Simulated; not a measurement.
Entries from a set of simulations; values are calculated unless marked as measured.

**Quasi-harmonic thermodynamics of AgBr (Fm-3m)**

The structure is cubic, space group Fm-3m (No. 225). The conventional cell has a = 5.584 Å, b = 5.584 Å, c = 5.584 Å, α = 90.00°, β = 90.00°, γ = 90.00°. Ag has 6 Br at 2.79 Å nearest. Br has 6 Ag at 2.79 Å nearest. Farther neighbours and most contacts between anions are not listed.

```xyz
2
Lattice="0.0000 2.7919 2.7919 2.7919 0.0000 2.7919 2.7919 2.7919 0.0000" Properties=species:S:1:pos:R:3 pbc="T T T"
Ag    0.0000    0.0000    0.0000
Br    2.7919    2.7919    2.7919
```

```yaml
method: DFT LDA, scalar-relativistic, plane waves, PAW
program: unnamed code
settings_of_one_run: cutoff 550 eV, 12×12×12 k-mesh, fixed occupations, highest temperature 500 K, menu sort converge, 4×4×4 q-mesh
cost: 7 runs, 1.7 h in all on 4 threads of Arm Neoverse V1, shared host (the runs of this entry)
notes: The database entry behind the starting cell differs from later determinations by our own check (about 0.6 % short of the room-temperature cell). The program’s warnings: thermal expansion settings. Between 298.15 and 450 K the bulk modulus falls by 74 % and the Grüneisen parameter grows; in this range the quasi-harmonic approximation, which lacks anharmonicity at fixed volume, tends to overshoot.
settings_of_these_figures: LDA, 550 eV, k 12×12×12, q 4×4×4
c_p_at_298_k: 26.96 J/mol-atom/K
entropy_at_298_k: 51.96 J/mol-atom/K
isothermal_bulk_modulus_at_298_k: 43.63 GPa
volume_at_298_k: 22.34 Å³/atom
```

No expansion can be quoted for AgBr: by the log the coefficient moves by up to 698 × 10⁻⁶/K with the way the phonon sums are taken, more than any value in its table, so a denser q-mesh is needed. At some temperatures (first at 25 K) the program's own estimate of the fit error is large against the linear coefficients, so those rows are unreliable.

[Logs are printed without paths, hosts, clocks, repeated set-up lines and the standing remarks that a program may print on its own settings, such as how far it seeks lower states.]

[Hosts, paths, dates, database ids (printed as entryN), source tags and the programs' standing remarks are cut or masked in the printed files.]

[A step with changed settings may run another functional than the one named; its input shows which.]
